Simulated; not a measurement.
# V_Br (site 1) in SrBr2 (Pnma), charge −1, part 2 of 2

Wanted: the geometry of V_Br (site 1) at charge −1 in SrBr2 (Pnma), and the states that it brings. We take a cell of 72 host atoms with 1 Br taken out.

Plane-wave PAW DFT, PBEsol; relaxation and single points of a defect supercell at fixed charge in a uniform background.

So far: Set-up; Relaxation, PBEsol.

## 3. Levels and charges at this geometry

Level of this step: plane-wave PAW DFT, PBEsol; single point of a charged defect supercell on the structure relaxed with PBEsol; PAW set soft_1.

The relaxed structure is kept and the sampling changed to a 2×2×2 shifted mesh. This run also reports how far each state near the gap is spread, and the spin density at the nuclei.

The sampling is now a 2×2×2 shifted mesh.

qm1_M2.point/input.yaml

```yaml
crystal:
  checkpoint: "../qm1_M2.relax.run"
  host: checkpoint
total_charge: -1
basis:
  ecutwfc: 420
  xc_grid: 2
hamiltonian:
  xc: pbesol
  pseudopotentials: { kind: paw, paw: { folder: soft_1 }, xc_functional: pbe }
kpoints:
  mp_grid: { grid: [2, 2, 2], shift: [0.5, 0.5, 0.5] }
magnetization:
  spin_polarized: true
  initial_magnetization: 2
  spin_locking: { lock_magnetization: hard }
scf:
  occupations: { method: fermi_dirac, width: 0.01 }
  max_iter: 80
output:
  forces: true
  eigenvalues: true
  charged_corrections:
    epsilon: [3.26, 3.26, 3.29]
    static_epsilon: [6.43, 6.55, 6.35]
    defect_position: [0.624914, 0.416667, 0.440036]
  eigenstates: { localisation: true }
  populations: true
  efg: {}
checkpoint:
  read: "../qm1_M2.relax.run"
  write: "../qm1_M2.point.run"
  compress: false
  write_wavefunctions: false
  write_every: 100000
```

Run with:

```
$ dft run input.yaml --threads 4 --pin off --max-ram 15073MiB --backend cpu --events-out ev --progress --plain --runs-dir out
```

Numbers of over 12 decimals in the logs are rounded to 6 here.

The program printed:

```text
[...]
crystal.checkpoint: the structure is that of <dir>, a `relax` run, at its step 10: its result, under pbesol at a charge of -1 e; 71 atoms read, 0 with a starting moment; crystal.structure_sha256 for this input is
Sr: output.efg is read without spin–orbit coupling, which moves field gradients at and beside such atoms by some per cent and up to a factor of two; PAW files take it under magnetization.noncollinear and magnetization.spin_orbit
[...]
Crystal: 71 atoms, lattice volume = 2431.172 Å³
Basis set: ecut = 420 eV, 47533 PW (Γ), exchange–correlation on 160×192×216 points (8 copies of the dense FFT grid, shifted against one another)
Bands: 357, of which v1, the nominal top of the filled ones, is band 285 counted from 1 (284 counted from 0)
Symmetry: 1 space group operations
[...]
k-points: 4 of 8 (time reversal used)
[...]
Starting moments: Σ|m| = 2 μB on 71 of 71 sites; this step starts from the density that it was given
[...]
SCF iter   6: F=-212571.312019 eV  HF=-212571.312019 eV  |F-HF|=7.16e-9  |Δ(HF+E_count)|=   5.82e-8  Δρ=2.00e-7 (↑2.00e-7 ↓1.95e-7)  dr2=9.63e-9  dr2_m=5.71e-11  M=2.000 μB ∫|m|=2.028 μB  ethr=1.75e-11  ⟨swp⟩=12.6  Hψ=13830  notcnv=0
SCF 1 converged in 6 iterations: F = -212571.312019 eV  dr2 = 9.63e-9
[...]
SCF converged after 6 iterations
Stability checked in part: among states of this total moment the steps that led to this state did not find it unstable. No probe was made; neither looks for a lower state of another moment (fixed_total_moment; see scf.lower_state_search)
Magnetization: 2.0000 μB (286.0000 up, 284.0000 down)
Absolute magnetization: 2.0272 μB (∫|ρ↑−ρ↓|, with the PAW one-centre terms)
[...]
Per-site moments (μB) at R_I (Å): [(0.00104119, 1.252462), (0.00235093, 1.249814), (0.00114412, 1.253514), [... 68 left out ...]
Free energy (F): -212571.312019 eV
[...]
Internal energy: -212571.312019 eV  (E = F + TS)
E sigma→0 (E₀):  -212571.312019 eV
Entropy (-TS):   -0.000000 eV (-0.000 meV/atom)
Fermi energy:    7.257015 (↑ 7.444995, ↓ 4.937930) eV
[...]
--- Forces (eV/Å), atoms counted from 1 ---
  atom   1  Sr     0.00240866     0.00168065     0.00184923
  atom   2  Sr    -0.00359647    -0.00174353     0.00258894
  [... 1 atom left out ...]
  atom   4  Sr     0.00219909     0.01156059     0.00854488
  atom   5  Br    -0.00115374    -0.00252786    -0.00264111
  [... 5 atoms left out ...]
  atom  11  Br     0.00291500     0.00155728    -0.00001798
  [... 16 atoms left out ...]
  atom  28  Sr     0.00278837    -0.00590103     0.00787810
  atom  29  Br     0.00225519     0.00035865    -0.00283561
  atom  30  Br    -0.00810011     0.00250672    -0.00331568
  [... 3 atoms left out ...]
  atom  34  Br    -0.00151747     0.00074656     0.00134714
  [... 1 atom left out ...]
  atom  36  Sr    -0.00177298    -0.00342460    -0.01314471
  [... 4 atoms left out ...]
  atom  41  Br    -0.00362762     0.00238242     0.00156910
  [... 5 atoms left out ...]
  atom  47  Br    -0.00036439    -0.00097210     0.00067306
  [... 24 atoms left out ...]
  max |Σ_I F_I| component: 6.55e-5 eV/Å
--- PAW observables at the nuclei: V_zz in 10²¹ V/m², potentials from the cell's mean, atoms counted from 1 ---
  [... 6 lines on atoms farther from the defect left out ...]
  atom   4  Sr V_zz =    +2.052106   η = 0.7452   by run symmetry: allowed
            electrostatic potential = -5505.591773 V   contact ρ = 413725.029222 e/Å³   contact ρ_s (e/Å³): all electrons +2.989284, valence +2.971168
  atom   5  Br V_zz =    +2.973062   η = 0.5127   by run symmetry: allowed
[...]
atom  11  Br V_zz =    +4.724554   η = 0.7491   by run symmetry: allowed
[...]
atom  28  Sr V_zz =    +2.293723   η = 0.7116   by run symmetry: allowed
[...]
atom  29  Br V_zz =    +2.172143   η = 0.5981   by run symmetry: allowed
[...]
atom  30  Br V_zz =    +3.552871   η = 0.5557   by run symmetry: allowed
[...]
atom  34  Br V_zz =    +4.423403   η = 0.5459   by run symmetry: allowed
[...]
atom  36  Sr V_zz =    +2.538495   η = 0.5464   by run symmetry: allowed
[...]
atom  41  Br V_zz =    +2.602834   η = 0.4768   by run symmetry: allowed
[...]
atom  47  Br V_zz =    -4.591274   η = 0.2001   by run symmetry: allowed
[...]
F Makov-Payne    = n/a  (the rows are of the electrons' constant alone; dft place-levels tells what screens the charge)
[...]
--- Band table (eV; the first three rows and the last of 8) ---
[...]
[... further k-points left out ...]
--- Löwdin populations: 71 sites ---
  site symbol       q [e]    m [muB]
     0     Sr      8.4104     0.0011
     1     Sr      8.4112     0.0025
  [... 1 atom left out ...]
     3     Sr      8.5468     0.1919
     4     Br      7.6853     0.0044
  [... 5 atoms left out ...]
    10     Br      7.6840     0.0134
  [... 16 atoms left out ...]
    27     Sr      8.5408     0.2074
    28     Br      7.6839     0.0045
    29     Br      7.6841     0.0135
  [... 3 atoms left out ...]
    33     Br      7.6729     0.0182
  [... 1 atom left out ...]
    35     Sr      8.5515     0.2135
  [... 4 atoms left out ...]
    40     Br      7.6764     0.0049
  [... 5 atoms left out ...]
    46     Br      7.6755     0.0017
  [... 24 atoms left out ...]
  spilling = 0.011564 (of n_electrons = 570.000000)
```

Wall time 17 min (4 threads of Arm Neoverse V1, shared host); peak memory 14 GiB; 66 min of CPU time.

Reading the cycles: dr2 is the Hartree energy of the density residual (eV), the measure of convergence; HF is the Harris–Foulkes estimate of the energy, which meets the free energy F at convergence.

Under PBEsol at a 2×2×2 shifted mesh the largest force component on this structure is 0.01 eV/Å.

States next to the filling edge at the first k-point, on the run's own zero (eigenstates.tsv). The participation number counts the atoms that a state is spread over, of 71; bands count from 0.

| spin | band | energy (eV) | occupation | participation | largest share on | share |
| --- | --- | --- | --- | --- | --- | --- |
| down | 278 | 2.540 | 1.00 | 28.8 | Br9 | 0.09 |
| down | 279 | 2.547 | 1.00 | 30.9 | Br45 | 0.08 |
| down | 280 | 2.570 | 1.00 | 20.8 | Br22 | 0.14 |
| down | 281 | 2.587 | 1.00 | 19.2 | Br56 | 0.15 |
| down | 282 | 2.624 | 1.00 | 7.6 | Br33 | 0.33 |
| down | 283 | 2.649 | 1.00 | 19.2 | Br56 | 0.17 |
| down | 284 | 7.221 | 0.00 | 12.3 | Sr28 | 0.16 |
| down | 285 | 7.684 | 0.00 | 57.2 | Sr28 | 0.04 |
| down | 286 | 7.753 | 0.00 | 55.9 | Sr37 | 0.04 |
| down | 287 | 7.769 | 0.00 | 54.8 | Sr38 | 0.04 |
| down | 288 | 7.832 | 0.00 | 51.8 | Sr37 | 0.04 |
| up | 280 | 2.566 | 1.00 | 20.5 | Br22 | 0.13 |
| up | 281 | 2.582 | 1.00 | 18.8 | Br56 | 0.15 |
| up | 282 | 2.621 | 1.00 | 7.7 | Br33 | 0.33 |
| up | 283 | 2.644 | 1.00 | 20.0 | Br56 | 0.17 |
| up | 284 | 6.217 | 1.00 | 5.7 | Sr28 | 0.26 |
| up | 285 | 7.280 | 1.00 | 11.0 | Sr36 | 0.19 |
| up | 286 | 7.617 | 0.00 | 53.7 | Sr28 | 0.05 |
| up | 287 | 7.705 | 0.00 | 40.2 | Sr4 | 0.09 |
| up | 288 | 7.759 | 0.00 | 55.5 | Sr61 | 0.04 |
| up | 289 | 7.778 | 0.00 | 50.4 | Sr3 | 0.05 |
| up | 290 | 7.830 | 0.00 | 46.3 | Sr62 | 0.06 |

Under PBEsol at the first k-point of a 2×2×2 shifted mesh, the highest filled state is spin up, spread over 11 of 71 atoms, and the lowest empty one, 0.06 eV below it, is spin down, spread over 12 of 71 atoms.

Valence electrons by atom (Löwdin), nearest atoms first, with the excess over far atoms of the same element, which can also hold differences between inequivalent host sites (the log counts sites from 0):

| atom | distance from the centre (Å) | electrons | excess |
| --- | --- | --- | --- |
| Sr28 | 2.79 | 8.541 | 0.130 |
| Sr36 | 2.83 | 8.551 | 0.140 |
| Sr4 | 2.97 | 8.547 | 0.136 |
| Br11 | 3.79 | 7.684 | 0.001 |
| Br30 | 3.83 | 7.684 | 0.001 |
| Br41 | 3.84 | 7.676 | -0.007 |
| Br34 | 3.99 | 7.673 | -0.010 |
| Br29 | 4.00 | 7.684 | 0.001 |

The largest moments in the atoms' spheres: Sr36 0.10, Sr28 0.10, Sr4 0.06, Sr60 0.05, Br34 0.02, Br11 0.01 μB.

Isotropic hyperfine couplings from the contact spin densities (Fermi contact term with core polarisation, no dipolar part), the largest:

| atom | isotope | distance from the centre (Å) | contact spin density (e/Å³) | A (MHz) |
| --- | --- | --- | --- | --- |
| Br34 | 79Br | 3.99 | 1.00 | 83.6 |
| Br11 | 79Br | 3.79 | 0.935 | 77.8 |
| Br47 | 79Br | 4.05 | 0.741 | 61.7 |
| Br30 | 79Br | 3.83 | 0.633 | 52.7 |
| Sr36 | 87Sr | 2.83 | 3.57 | -51.3 |
| Br41 | 79Br | 3.84 | 0.615 | 51.2 |
| Sr28 | 87Sr | 2.79 | 3.46 | -49.9 |
| Br56 | 79Br | 4.78 | 0.554 | 46.1 |
| Sr4 | 87Sr | 2.97 | 2.99 | -43.0 |
| Br45 | 79Br | 5.39 | 0.305 | 25.4 |

From the caveats of place-levels on the PBEsol run of this state at a 2×2×2 shifted mesh, each cut to its opening words:

- charge −1 (2 μB): its displacements don't fall off away from the defect: farther atoms stand 0.028 Å off the host's places
- charge −1 (2 μB): its moments are held at its close (magnetization.spin_locking), by a field of 0.037 eV a Bohr magneton, and its energy and levels are of the state that this [...]

## 4. Outcome

| Quantity | Value |
| --- | --- |
| charge | −1 |
| total moment | 2.00 μB, locked in the input |
| energy over the lowest state of this charge, uncorrected | 0.47 eV |
| energy gained in the first finished relaxation of this state as set up | 0.41 eV, from the randomly displaced start |
| largest displacement from the ideal sites | 0.30 Å |
| atoms nearest to the centre | Sr 2.79, Sr 2.83, Sr 2.97, Br 3.79, Br 3.83, Br 3.84 Å |
| highest filled state at the first k-point | spin up, spread over 11 of 71 atoms |
| lowest empty state at the first k-point | 0.06 eV below it, spin down, spread over 12 of 71 atoms |
| largest contact hyperfine coupling | 84 MHz (79Br, Br34) |

At charge −1 the cell relaxes by 0.41 eV from its start (a figure that depends in part on that start) in its first finished relaxation; after the last one (PBEsol) atoms stand up to 0.30 Å from the ideal sites; at the first k-point the highest filled state is spread over 11 of 71 atoms and the lowest empty one lies 0.06 eV below it. place-levels (PBEsol) holds charge −1 at 0 μB (lowest) and 2 μB (0.46 eV over the lowest), and puts (0/−1) at 4.45 eV above the valence top, with a gap of 4.42 eV. Another run of this charge, with another spin or start, lies 0.47 eV lower under PBEsol at a 2×2×2 shifted mesh, so this is not the ground state. The energy fell by 0.414 eV from the randomly displaced start; against the sites as typed, Sr36 ends farthest off, by 0.30 Å, once the mean shift is taken out. Keep in mind: PBEsol makes the gap too small and tends to spread out bound carriers.

[Logs are printed without paths, hosts, clocks, repeated set-up lines and the standing remarks that a program may print on its own settings, such as how far it seeks lower states.]

[Hosts, paths, dates, database ids (printed as entryN), source tags and the programs' standing remarks are cut or masked in the printed files.]

[A defect's name tells the site on which it was built; relaxed atoms can leave that site.]

[For some hosts the program warned that the k-mesh of the response run may be too coarse for force constants and the static dielectric constant; such warnings are not shown here.]
